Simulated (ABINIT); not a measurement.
AlN (F-43m), treated twice.

```xyz
2
Lattice="0.0000 2.1840 2.1840 2.1840 0.0000 2.1840 2.1840 2.1840 0.0000" Properties=species:S:1:pos:R:3 pbc="T T T"
Al    0.0000    0.0000    0.0000
N     3.2760    3.2760    3.2760
```

The cell and positions are those that the Materials Project relaxed with its own functionals (PBE, PBE+U or r2SCAN), kept fixed. This is not the form that AlN usually takes at ambient conditions.

The first (ABINIT, G0W0 on LDA, norm-conserving files, 6×6×6 mesh, 104 bands, screening to 244.9 eV, Godby-Needs plasmon pole) moved the gap on the mesh from 3.26 eV to 4.75 eV.

What gap does the second give (ABINIT, evGW0 on LDA, norm-conserving files, 6×6×6 mesh, 104 bands, screening to 244.9 eV, Godby-Needs plasmon pole, carried to self-consistency)?

5.02 eV, that is +0.27 eV from the first. Updating the levels in G widens the gap a little.

Measured cost of this study's runs, whether or not they are used above (ABINIT, LDA, AlN, 2 atoms, cutoff 36 Ha), all on 4 MPI ranks of Arm Neoverse V2, shared host:

| run | k-mesh | bands | screening cutoff | frequencies | runs | wall time |
| --- | --- | --- | --- | --- | --- | --- |
| SCF | 8×8×8 | – | – | – | 1 | 3.5 s |
| states at fixed density | 6×6×6 | 112 | – | – | 1 | 11 s |
| screening | 6×6×6 | 104 | 9 Ha | plasmon pole | 1 | 34 s |
| G0W0 self-energy | 6×6×6 | 104 | 9 Ha | plasmon pole | 1 | 13 s |
| evGW0 self-energy, one cycle | 6×6×6 | 104 | 9 Ha | plasmon pole | 3 | 8.6 min each |

Each time is that of one step. Some steps read the files of earlier runs, which need not all be listed here.

[Paths, hosts, dates, memory and timing lines, banners, echoed tables and standing remarks are left out of the program output.]

[Logs are printed without paths, hosts, clocks, repeated set-up lines and the standing remarks that a program may print on its own settings, such as how far it seeks lower states.]

[Runs of the session that timed out or met a known fault of the program may be left out.]

[Hosts, paths, dates, database ids (printed as entryN), source tags and the programs' standing remarks are cut or masked in the printed files.]

[G0W0 gaps are taken among the corrected bands and points alone; a level outside them can change the order at an edge.]

[Where the unnamed code stands beside ABINIT at settings called matched, ABINIT's density can come from a denser mesh and the files from another edition; pairs whose starting gaps differed by over 0.03 eV were left out, so agreement reads better than it is.]
